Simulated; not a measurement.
# MgF2 (P4_2/mnm): In_Mg, q = 0

One charge state (0) of a substitutional impurity in MgF2 (P4_2/mnm), run in a cell of 72 host atoms with 1 Mg taken out and 1 In put in.

Method: plane-wave PAW DFT, PBEsol; relaxation and single points of a defect supercell.

### 1. The structure

The cell holds 72 atoms: 23 Mg, 48 F and 1 In. Cell: a = 9.279 Å, b = 9.279 Å, c = 9.191 Å, α = 90.0°, β = 90.0°, γ = 90.0°. It derives from MgF2 (space group P4_2/mnm). Nearest the centre at fractional (0.500, 0.500, 0.667): In68 at 0.00 Å, F15 at 1.99 Å, F71 at 1.99 Å, F28 at 2.00 Å, F54 at 2.00 Å, F34 at 2.00 Å, F48 at 2.00 Å, Mg62 at 3.06 Å.

The host's dielectric constants go in as inputs: (2.03, 2.03, 2.06) for the electrons alone, (5.73, 5.73, 4.84) with the ions, from a response run on this crystal (DFPT, PBEsol) at that run's own cell.

The cell's shortest repeat is 9.2 Å.

Spin is on, and the cell's moment is fixed at 1 μB.

### 2. Relaxing the atoms, PBEsol

Each atom starts 0.05 Å or so off its site in a random direction: a symmetric start keeps its symmetry, and would miss off-centre moves and Jahn–Teller distortions. Forces are taken at one point at (¼, ¼, ¼). The electron count is odd, so at least one spin is unpaired; this run locks the moment at 1 μB.

The input, q0_M1.relax/input.yaml:

```yaml
crystal:
  lattice:
    - [9.27873723, 0.0, 0.0]
    - [0.0, 9.27873723, 0.0]
    - [0.0, 0.0, 9.19092355]
  atoms:
    - { symbol: Mg, position: [0.25, 0.25, 0.16666667] }
    - { symbol: Mg, position: [0.0, 0.0, 0.0] }
    - { symbol: F, position: [0.34826869, 0.34826869, 0.0] }
    - { symbol: F, position: [0.40173131, 0.09826869, 0.16666667] }
    - { symbol: F, position: [0.15173131, 0.15173131, 0.0] }
    - { symbol: F, position: [0.09826869, 0.40173131, 0.16666667] }
    - { symbol: Mg, position: [0.25, 0.25, 0.5] }
    - { symbol: Mg, position: [0.0, 0.0, 0.33333333] }
    - { symbol: F, position: [0.34826869, 0.34826869, 0.33333333] }
    - { symbol: F, position: [0.40173131, 0.09826869, 0.5] }
    - { symbol: F, position: [0.15173131, 0.15173131, 0.33333333] }
    - { symbol: F, position: [0.09826869, 0.40173131, 0.5] }
    - { symbol: Mg, position: [0.25, 0.25, 0.83333333] }
    - { symbol: Mg, position: [0.0, 0.0, 0.66666667] }
    - { symbol: F, position: [0.34826869, 0.34826869, 0.66666667] }
    - { symbol: F, position: [0.40173131, 0.09826869, 0.83333333] }
    - { symbol: F, position: [0.15173131, 0.15173131, 0.66666667] }
    - { symbol: F, position: [0.09826869, 0.40173131, 0.83333333] }
    - { symbol: Mg, position: [0.25, 0.75, 0.16666667] }
    - { symbol: Mg, position: [0.0, 0.5, 0.0] }
    - { symbol: F, position: [0.34826869, 0.84826869, 0.0] }
    - { symbol: F, position: [0.40173131, 0.59826869, 0.16666667] }
    - { symbol: F, position: [0.15173131, 0.65173131, 0.0] }
    - { symbol: F, position: [0.09826869, 0.90173131, 0.16666667] }
    - { symbol: Mg, position: [0.25, 0.75, 0.5] }
    - { symbol: Mg, position: [0.0, 0.5, 0.33333333] }
    - { symbol: F, position: [0.34826869, 0.84826869, 0.33333333] }
    - { symbol: F, position: [0.40173131, 0.59826869, 0.5] }
    - { symbol: F, position: [0.15173131, 0.65173131, 0.33333333] }
    - { symbol: F, position: [0.09826869, 0.90173131, 0.5] }
    - { symbol: Mg, position: [0.25, 0.75, 0.83333333] }
    - { symbol: Mg, position: [0.0, 0.5, 0.66666667] }
    - { symbol: F, position: [0.34826869, 0.84826869, 0.66666667] }
    - { symbol: F, position: [0.40173131, 0.59826869, 0.83333333] }
    - { symbol: F, position: [0.15173131, 0.65173131, 0.66666667] }
    - { symbol: F, position: [0.09826869, 0.90173131, 0.83333333] }
    - { symbol: Mg, position: [0.75, 0.25, 0.16666667] }
    - { symbol: Mg, position: [0.5, 0.0, 0.0] }
    - { symbol: F, position: [0.84826869, 0.34826869, 0.0] }
    - { symbol: F, position: [0.90173131, 0.09826869, 0.16666667] }
    - { symbol: F, position: [0.65173131, 0.15173131, 0.0] }
    - { symbol: F, position: [0.59826869, 0.40173131, 0.16666667] }
    - { symbol: Mg, position: [0.75, 0.25, 0.5] }
    - { symbol: Mg, position: [0.5, 0.0, 0.33333333] }
    - { symbol: F, position: [0.84826869, 0.34826869, 0.33333333] }
    - { symbol: F, position: [0.90173131, 0.09826869, 0.5] }
    - { symbol: F, position: [0.65173131, 0.15173131, 0.33333333] }
    - { symbol: F, position: [0.59826869, 0.40173131, 0.5] }
    - { symbol: Mg, position: [0.75, 0.25, 0.83333333] }
    - { symbol: Mg, position: [0.5, 0.0, 0.66666667] }
    - { symbol: F, position: [0.84826869, 0.34826869, 0.66666667] }
    - { symbol: F, position: [0.90173131, 0.09826869, 0.83333333] }
    - { symbol: F, position: [0.65173131, 0.15173131, 0.66666667] }
    - { symbol: F, position: [0.59826869, 0.40173131, 0.83333333] }
    - { symbol: Mg, position: [0.75, 0.75, 0.16666667] }
    - { symbol: Mg, position: [0.5, 0.5, 0.0] }
    - { symbol: F, position: [0.84826869, 0.84826869, 0.0] }
    - { symbol: F, position: [0.90173131, 0.59826869, 0.16666667] }
    - { symbol: F, position: [0.65173131, 0.65173131, 0.0] }
    - { symbol: F, position: [0.59826869, 0.90173131, 0.16666667] }
    - { symbol: Mg, position: [0.75, 0.75, 0.5] }
    - { symbol: Mg, position: [0.5, 0.5, 0.33333333] }
    - { symbol: F, position: [0.84826869, 0.84826869, 0.33333333] }
    - { symbol: F, position: [0.90173131, 0.59826869, 0.5] }
    - { symbol: F, position: [0.65173131, 0.65173131, 0.33333333] }
    - { symbol: F, position: [0.59826869, 0.90173131, 0.5] }
    - { symbol: Mg, position: [0.75, 0.75, 0.83333333] }
    - { symbol: In, position: [0.5, 0.5, 0.66666667] }
    - { symbol: F, position: [0.84826869, 0.84826869, 0.66666667] }
    - { symbol: F, position: [0.90173131, 0.59826869, 0.83333333] }
    - { symbol: F, position: [0.65173131, 0.65173131, 0.66666667] }
    - { symbol: F, position: [0.59826869, 0.90173131, 0.83333333] }
  host:
    repeats: [2, 2, 3]
    atoms:
      - { symbol: Mg, position: [0.5, 0.5, 0.5] }
      - { symbol: Mg, position: [0.0, 0.0, 0.0] }
      - { symbol: F, position: [0.69653738, 0.69653738, 0.0] }
      - { symbol: F, position: [0.80346262, 0.19653738, 0.5] }
      - { symbol: F, position: [0.30346262, 0.30346262, 0.0] }
      - { symbol: F, position: [0.19653738, 0.80346262, 0.5] }
basis:
  ecutwfc: 420
  xc_grid: 2
hamiltonian:
  xc: pbesol
  pseudopotentials: { kind: paw, paw: { folder: soft_1 }, xc_functional: pbe }
kpoints:
  mp_grid: { grid: [1, 1, 1], shift: [0.25, 0.25, 0.25] }
magnetization:
  spin_polarized: true
  initial_magnetization: 1
  spin_locking: { lock_magnetization: hard }
scf:
  occupations: { method: fixed }
  max_iter: 60
output:
  forces: true
  charged_corrections:
    epsilon: [2.03, 2.03, 2.06]
    static_epsilon: [5.73, 5.73, 4.84]
    defect_position: [0.5, 0.5, 0.666667]
relax:
  f_tol: 0.02
  max_steps: 80
  random_displacement: { amplitude: 0.05, seed: 4334 }
checkpoint:
  write: "../q0_M1.relax.run"
  compress: false
  write_wavefunctions: true
  write_every: 100000
```

The run is started by

```
$ dft run input.yaml --threads 4 --pin off --max-ram 7536MiB --backend cpu --events-out ev --progress --plain --runs-dir out
```

Numbers of over 12 decimals in the logs are rounded to 6 here.

Output:

```text
[... repeated set-up lines and file paths are left out, and long positions are rounded to six places ...]
Engine: dft, aarch64-unknown-linux-gnu
Pseudopotentials: kind: paw
Pseudopotential: Mg, paw, valence charge 10, recommended cutoff 420 eV (normal), soft_1/Mg.paw
Pseudopotential: F, paw, valence charge 7, recommended cutoff 420 eV (normal), soft_1/F.paw
Pseudopotential: In, paw, valence charge 13, recommended cutoff 420 eV (normal), soft_1/In.paw
Functional definition: PBEsol
  exchange = pbesol_x
  correlation = pbesol_c
Crystal: 72 atoms, lattice volume = 791.292 Å³
Basis set: ecut = 420 eV, 15483 PW (Γ), exchange–correlation on 128×128×128 points (8 copies of the dense FFT grid, shifted against one another)
Bands: 362, of which v1, the nominal top of the filled ones, is band 290 counted from 1 (289 counted from 0)
Symmetry: 1 space group operations
k-points: 1
Non-local potential: Mg, projectors of the file, l = 0: 3, l = 1: 2, l = 2: 1
Non-local potential: F, projectors of the file, l = 0: 2, l = 1: 2, l = 2: 1
Non-local potential: In, projectors of the file, l = 0: 2, l = 1: 2, l = 2: 2, l = 3: 1
PAW form: soft (Blöchl's): semilocal exchange-correlation on the pseudo side does not see the compensation charge
PAW frozen core: Mg, regenerated for the run's functional, and the local potential with it (the file was generated under x = pbe(κ = 0.804, μ = 0.219515), c = pbe(β = 0.066725))
PAW frozen core: F, regenerated for the run's functional, and the local potential with it (the file was generated under x = pbe(κ = 0.804, μ = 0.219515), c = pbe(β = 0.066725))
PAW frozen core: In, regenerated for the run's functional, and the local potential with it (the file was generated under x = pbe(κ = 0.804, μ = 0.219515), c = pbe(β = 0.066725))
PAW one-centre angular grid: Mg, 110 points (default); XC on 64 Gauss nodes
PAW one-centre angular grid: F, 110 points (default); XC on 64 Gauss nodes
PAW one-centre angular grid: In, 590 points (default); XC on 64 Gauss nodes
Initial density: superposition of atomic densities (chi_scale 0.1, normalization cell, long waves kept (reshape's long-wave potential 0.13 eV rms))
Starting moments: Σ|m| = 1 μB on 72 of 72 sites
Initial wavefunctions: pseudopotential atomic-orbital guess
Functional: x = pbesol(κ = 0.804, μ = 0.123457), c = pbesol(β = 0.046)
SCF iter   1: F=—  HF=-88062.073820 eV  |F-HF|=—  |Δ(HF+E_count)|=         —  Δρ=5.93e-2 (↑5.78e-2 ↓5.93e-2)  dr2=7.36e1  dr2_m=3.82e-2  M=1.000 μB ∫|m|=1.006 μB  β_m=0.30  ethr=3.10e-3  ⟨swp⟩=5.0  Hψ=2438  notcnv=0  defer=138
preconditioner: auto → Resta (q_TF=auto, 2.590 Å⁻¹)  ε∞=3.6  [insulator: Δε(μ)=1.103 eV  Ē_g=14.284 eV  n_scr=250 (ndim 8)  ℏωp=22.8 eV  f_vac=0.003  ε∞_Penn≈3.6]
spin=Collinear: Resta preconditioning applied to the charge; magnetization (m = ρ↑ − ρ↓) channel mixes plain (no charge-response kernel on spin).
SCF iter   2: F=—  HF=-88045.017906 eV  |F-HF|=—  |Δ(HF+E_count)|=    1.71e1  Δρ=3.50e-2 (↑3.37e-2 ↓3.50e-2)  dr2=2.96e1  dr2_m=1.99e-2  M=1.000 μB ∫|m|=1.011 μB  β_m=0.50  ethr=3.10e-3  ⟨swp⟩=2.0  Hψ=1315  notcnv=0  defer=137
SCF iter   3: F=—  HF=-88036.586028 eV  |F-HF|=—  |Δ(HF+E_count)|=    8.43e0  Δρ=1.01e-2 (↑9.69e-3 ↓1.01e-2)  dr2=3.72e0  dr2_m=1.83e-3  M=1.000 μB ∫|m|=1.032 μB  β_m=0.64  ethr=3.10e-3  ⟨swp⟩=3.0  Hψ=1535  notcnv=0  defer=138
SCF iter   4: F=—  HF=-88035.620348 eV  |F-HF|=—  |Δ(HF+E_count)|=   9.66e-1  Δρ=2.36e-3 (↑2.36e-3 ↓2.34e-3)  dr2=2.14e-1  dr2_m=1.83e-4  M=1.000 μB ∫|m|=1.043 μB  β_m=0.73  ethr=6.43e-4  ⟨swp⟩=3.5  Hψ=1250  notcnv=0  defer=138
SCF iter   5: F=—  HF=-88035.617054 eV  |F-HF|=—  |Δ(HF+E_count)|=   3.29e-3  Δρ=8.34e-4 (↑8.34e-4 ↓8.30e-4)  dr2=1.67e-2  dr2_m=2.38e-5  M=1.000 μB ∫|m|=1.046 μB  β_m=0.87  ethr=3.69e-5  ⟨swp⟩=3.5  Hψ=1171  notcnv=0  defer=141
SCF iter   6: F=—  HF=-88035.630540 eV  |F-HF|=—  |Δ(HF+E_count)|=   1.35e-2  Δρ=5.03e-4 (↑5.03e-4 ↓4.88e-4)  dr2=4.46e-3  dr2_m=4.86e-6  M=1.000 μB ∫|m|=1.045 μB  β_m=0.74  ethr=2.89e-6  ⟨swp⟩=2.5  Hψ=985  notcnv=0  defer=141
SCF iter   7: F=—  HF=-88035.631942 eV  |F-HF|=—  |Δ(HF+E_count)|=   1.40e-3  Δρ=1.00e-4 (↑1.00e-4 ↓9.57e-5)  dr2=2.15e-4  dr2_m=4.78e-7  M=1.000 μB ∫|m|=1.045 μB  β_m=0.86  ethr=7.70e-7  ⟨swp⟩=2.0  Hψ=1146  notcnv=0  defer=141
SCF iter   8: F=—  HF=-88035.632242 eV  |F-HF|=—  |Δ(HF+E_count)|=   3.00e-4  Δρ=2.49e-5 (↑2.48e-5 ↓2.49e-5)  dr2=1.44e-5  dr2_m=4.95e-8  M=1.000 μB ∫|m|=1.045 μB  β_m=0.85  ethr=3.71e-8  ⟨swp⟩=2.0  Hψ=982  notcnv=0  defer=141
SCF iter   9: F=-88035.632255 eV  HF=-88035.632255 eV  |F-HF|=4.18e-7  |Δ(HF+E_count)|=   1.24e-5  Δρ=9.25e-6 (↑9.11e-6 ↓9.25e-6)  dr2=1.77e-6  dr2_m=5.82e-9  M=1.000 μB ∫|m|=1.045 μB  ethr=1.73e-9  ⟨swp⟩=4.0  Hψ=1857  notcnv=0
SCF 1 converged in 9 iterations: F = -88035.632255 eV  dr2 = 1.77e-6
  greatest PAW one-centre occupation: 1.000 electrons in one spin orbital (limit 2), on the Mg atom at site 48 (counted from 0), in its partial waves of l = 0
relax step   1: F+E_penalty+E_count = -88035.63225525 eV  Δ(F+E_penalty+E_count) = +0.000e0 eV  max|allowed force component| = 2.965e0 eV/Å  Δτ_max = 0.0000 Å  (9 SCF iters, dr2 threshold 1.00e-5 eV, accepted)
[... the SCF cycles and remarks between the steps are left out from here to the last step ...]
relax step   2: F+E_penalty+E_count = -88037.42707841 eV  Δ(F+E_penalty+E_count) = -1.795e0 eV  max|allowed force component| = 1.551e0 eV/Å  Δτ_max = 0.1186 Å  (5 SCF iters, dr2 threshold 1.00e-4 eV, accepted)
relax step   3: F+E_penalty+E_count = -88038.39529342 eV  Δ(F+E_penalty+E_count) = -9.682e-1 eV  max|allowed force component| = 3.545e-1 eV/Å  Δτ_max = 0.2000 Å  (6 SCF iters, dr2 threshold 1.00e-4 eV, accepted)
relax step   4: F+E_penalty+E_count = -88038.46311151 eV  Δ(F+E_penalty+E_count) = -6.782e-2 eV  max|allowed force component| = 2.947e-2 eV/Å  Δτ_max = 0.0285 Å  (5 SCF iters, dr2 threshold 7.85e-6 eV, accepted)
SCF iter   1: F=—  HF=-88038.462126 eV  |F-HF|=—  |Δ(HF+E_count)|=         —  Δρ=2.73e-4 (↑2.52e-4 ↓2.73e-4)  dr2=1.01e-3  dr2_m=2.35e-5  M=1.000 μB ∫|m|=1.062 μB  β_m=0.30  ethr=1.49e-6  ⟨swp⟩=4.0  Hψ=1417  notcnv=0  defer=141
SCF iter   2: F=—  HF=-88038.462010 eV  |F-HF|=—  |Δ(HF+E_count)|=   1.16e-4  Δρ=1.91e-4 (↑1.75e-4 ↓1.91e-4)  dr2=4.74e-4  dr2_m=1.13e-5  M=1.000 μB ∫|m|=1.062 μB  β_m=0.62  ethr=1.75e-7  ⟨swp⟩=2.0  Hψ=929  notcnv=0  defer=137
SCF iter   3: F=—  HF=-88038.461936 eV  |F-HF|=—  |Δ(HF+E_count)|=   7.46e-5  Δρ=2.24e-5 (↑2.24e-5 ↓2.23e-5)  dr2=9.47e-6  dr2_m=1.24e-7  M=1.000 μB ∫|m|=1.062 μB  β_m=0.68  ethr=8.18e-8  ⟨swp⟩=2.0  Hψ=1041  notcnv=0  defer=134
SCF iter   4: F=—  HF=-88038.463793 eV  |F-HF|=—  |Δ(HF+E_count)|=   1.86e-3  Δρ=1.16e-5 (↑1.11e-5 ↓1.16e-5)  dr2=2.23e-6  dr2_m=6.82e-9  M=1.000 μB ∫|m|=1.062 μB  β_m=0.63  ethr=1.64e-9  ⟨swp⟩=2.0  Hψ=1123  notcnv=0  defer=134
SCF iter   5: F=—  HF=-88038.463793 eV  |F-HF|=—  |Δ(HF+E_count)|=   1.44e-7  Δρ=2.46e-6 (↑2.40e-6 ↓2.46e-6)  dr2=1.35e-7  dr2_m=1.39e-9  M=1.000 μB ∫|m|=1.062 μB  β_m=0.81  ethr=3.85e-10  ⟨swp⟩=2.0  Hψ=985  notcnv=0  defer=134
SCF iter   6: F=-88038.463793 eV  HF=-88038.463793 eV  |F-HF|=2.71e-9  |Δ(HF+E_count)|=   8.02e-8  Δρ=8.87e-7 (↑8.51e-7 ↓8.87e-7)  dr2=1.47e-8  dr2_m=7.36e-11  M=1.000 μB ∫|m|=1.062 μB  ethr=1.73e-11  ⟨swp⟩=3.0  Hψ=1870  notcnv=0
SCF 5 converged in 6 iterations: F = -88038.463793 eV  dr2 = 1.47e-8
relax step   5: F+E_penalty+E_count = -88038.46379262 eV  Δ(F+E_penalty+E_count) = -6.811e-4 eV  max|allowed force component| = 5.941e-3 eV/Å  Δτ_max = 0.0056 Å  (6 SCF iters, accepted)
NSCF: frozen V_eff on 1 k-points
the band table was solved once a step of the walk had ended and its energy, with any forces and stress, was formed, with the checks that follow a solve (3054 applications of the Hamiltonian). They found nothing against the state; [...]
SCF converged after 6 iterations
Stability checked in part: among states of this total moment the steps that led to this state did not find it unstable. No probe was made; neither looks for a lower state of another moment (fixed_total_moment; see scf.lower_state_search)
Magnetization: 1.0000 μB (290.0000 up, 289.0000 down)
Absolute magnetization: 1.0316 μB (∫|ρ↑−ρ↓|, with the PAW one-centre terms)
Spin contamination: 0.0006 ħ² per cell (⟨S²⟩ above its minimum at these occupations)
Per-site moments (μB) at R_I (Å): [(9.497649968776926e-5, 0.819609), (2.05647726703118e-5, 0.814003), (0.00100566, 0.820600), [... 69 left out ...]
Free energy (F): -88038.463793 eV
Harris-Foulkes:  -88038.463793 eV  (|F-HF|=2.71e-9)
Internal energy: -88038.463793 eV  (E = F + TS)
E sigma→0 (E₀):  -88038.463793 eV
Fermi energy:    7.227540 (↑ 7.227540, ↓ 2.335978) eV
--- Per-component energies (eV) ---
  E_band       = -9498.308783
  E_kinetic    = 11403.517748
  E_local      = -65616.898099  (includes V_loc(G=0)·N_el)
  E_nonlocal   = 9024.488941
  E_hartree    = 23027.462824
  E_xc         = -4424.850966
  E_vxc        = -5622.011294  (∫ρ·V_xc dr)
  E_paw        = -20321.475969  (= ΣΔE_a)
  E_vpaw       = -4742.358537  (= ΣTr[D̂ρ^β])
  E_aug_tail   = 0.029048  (compensation charges beyond the density's cutoff)
  E_ewald      = -41134.364305
  E_core_change = 3.626985  (= ΣΔE_core)
  E_smearing   = -0.000000  (= −TS)
  E_closure    = -0.000000  (closes the sum)
  Σ components = -88038.463793   (vs F -88038.463793, Δ=0.00e0)
--- Forces (eV/Å), atoms counted from 1 ---
  atom   1  Mg     0.00032847     0.00070443    -0.00019695
  atom   2  Mg     0.00082832    -0.00073161    -0.00029508
  [... 12 atoms left out ...]
  atom  15  F      0.00058533    -0.00047386     0.00057799
  [... 12 atoms left out ...]
  atom  28  F      0.00169389    -0.00184883     0.00150147
  [... 5 atoms left out ...]
  atom  34  F      0.00061768    -0.00062715    -0.00083884
  atom  35  F      0.00032309    -0.00031076     0.00001640
  [... 12 atoms left out ...]
  atom  48  F      0.00118918    -0.00112321    -0.00211219
  [... 5 atoms left out ...]
  atom  54  F      0.00103987    -0.00182156     0.00203815
  [... 1 atom left out ...]
  atom  56  Mg    -0.00001461    -0.00048465    -0.00397862
  [... 5 atoms left out ...]
  atom  62  Mg    -0.00081038     0.00101568     0.00389729
  [... 5 atoms left out ...]
  atom  68  In    -0.00552993     0.00594178    -0.00007610
  [... 2 atoms left out ...]
  atom  71  F      0.00069089    -0.00061949    -0.00000878
  [... 1 atom left out ...]
  max |Σ_I F_I| component: 8.10e-5 eV/Å
--- Band table (eV) ---
  k-point 0 ↑: bands = ["-68.0561", "-68.0559", "-67.9961", "-67.9960", [... 354 left out ...] "18.0323", "18.0697", "18.0761", "18.1265"]
  k-point 0 ↓: bands = ["-68.0560", "-68.0558", "-67.9955", "-67.9953", [... 354 left out ...] "18.0392", "18.0954", "18.0978", "18.1368"]
--- Relaxed structure (5 steps of the walk, 5 accepted, 0 SCFs on fresh bases) ---
  F+E_penalty+E_count = -88038.46379262 eV   max|allowed force component| = 5.941e-3 eV/Å
  atoms:
    - { symbol: Mg, position: [0.250304, 0.250565, 0.167040] }
    - { symbol: Mg, position: [-0.000325, -0.000315, 0.002142] }
    [... 12 atoms left out ...]
    - { symbol: F, position: [0.332569, 0.334123, 0.667020] }
    [... 12 atoms left out ...]
    - { symbol: F, position: [0.393592, 0.605820, 0.476720] }
    [... 5 atoms left out ...]
    - { symbol: F, position: [0.393574, 0.605777, 0.857324] }
    - { symbol: F, position: [0.153120, 0.651056, 0.667045] }
    [... 12 atoms left out ...]
    - { symbol: F, position: [0.606402, 0.393050, 0.474935] }
    [... 5 atoms left out ...]
    - { symbol: F, position: [0.606400, 0.393084, 0.859144] }
    [... 1 atom left out ...]
    - { symbol: Mg, position: [0.499450, 0.499924, 0.007321] }
    [... 5 atoms left out ...]
    - { symbol: Mg, position: [0.499479, 0.499901, 0.326760] }
    [... 5 atoms left out ...]
    - { symbol: In, position: [0.500987, 0.498357, 0.667029] }
    [... 2 atoms left out ...]
    - { symbol: F, position: [0.665191, 0.666814, 0.667045] }
    [... 1 atom left out ...]
```

Wall time 2.3 min (4 threads of Arm Neoverse V1, shared host); peak memory 3.2 GiB; 8.9 min of CPU time.

Relaxation path:

| step | energy less that of the first step (eV) | largest force component (eV/Å) |
| --- | --- | --- |
| 1 | 0.0000 | 2.9645 |
| 2 | -1.7948 | 1.5514 |
| 3 | -2.7630 | 0.3545 |
| 4 | -2.8309 | 0.0295 |
| 5 | -2.8315 | 0.0059 |

The atoms that moved most (Å, from the sites as typed, ahead of the random displacement, the mean shift of all atoms taken out):

| atom | dx | dy | dz | length |
| --- | --- | --- | --- | --- |
| F48 | 0.079 | -0.078 | -0.234 | 0.259 |
| F54 | 0.079 | -0.078 | 0.234 | 0.259 |
| F28 | -0.072 | 0.073 | -0.217 | 0.240 |
| F34 | -0.072 | 0.072 | 0.217 | 0.240 |
| F15 | -0.142 | -0.129 | 0.000 | 0.192 |
| F71 | 0.128 | 0.142 | 0.000 | 0.192 |
| Mg7 | -0.056 | -0.053 | -0.030 | 0.083 |
| Mg13 | -0.056 | -0.053 | 0.030 | 0.083 |

The largest force component ends at 0.0059 eV/Å, within the tolerance of 0.02 eV/Å. The energy fell by 2.83 eV, counted from the randomly displaced start.

Neighbours of In68 at the end:

| atom | distance (Å) |
| --- | --- |
| F15 | 2.183 |
| F71 | 2.183 |
| F48 | 2.242 |
| F54 | 2.242 |
| F34 | 2.246 |
| F28 | 2.246 |
| Mg62 | 3.127 |
| Mg56 | 3.128 |

(Part 1 of 2 ends here.)

[Logs are printed without paths, hosts, clocks, repeated set-up lines and the standing remarks that a program may print on its own settings, such as how far it seeks lower states.]

[Hosts, paths, dates, database ids (printed as entryN), source tags and the programs' standing remarks are cut or masked in the printed files.]

[A defect's name tells the site on which it was built; relaxed atoms can leave that site.]

[For some hosts the program warned that the k-mesh of the response run may be too coarse for force constants and the static dielectric constant; such warnings are not shown here.]
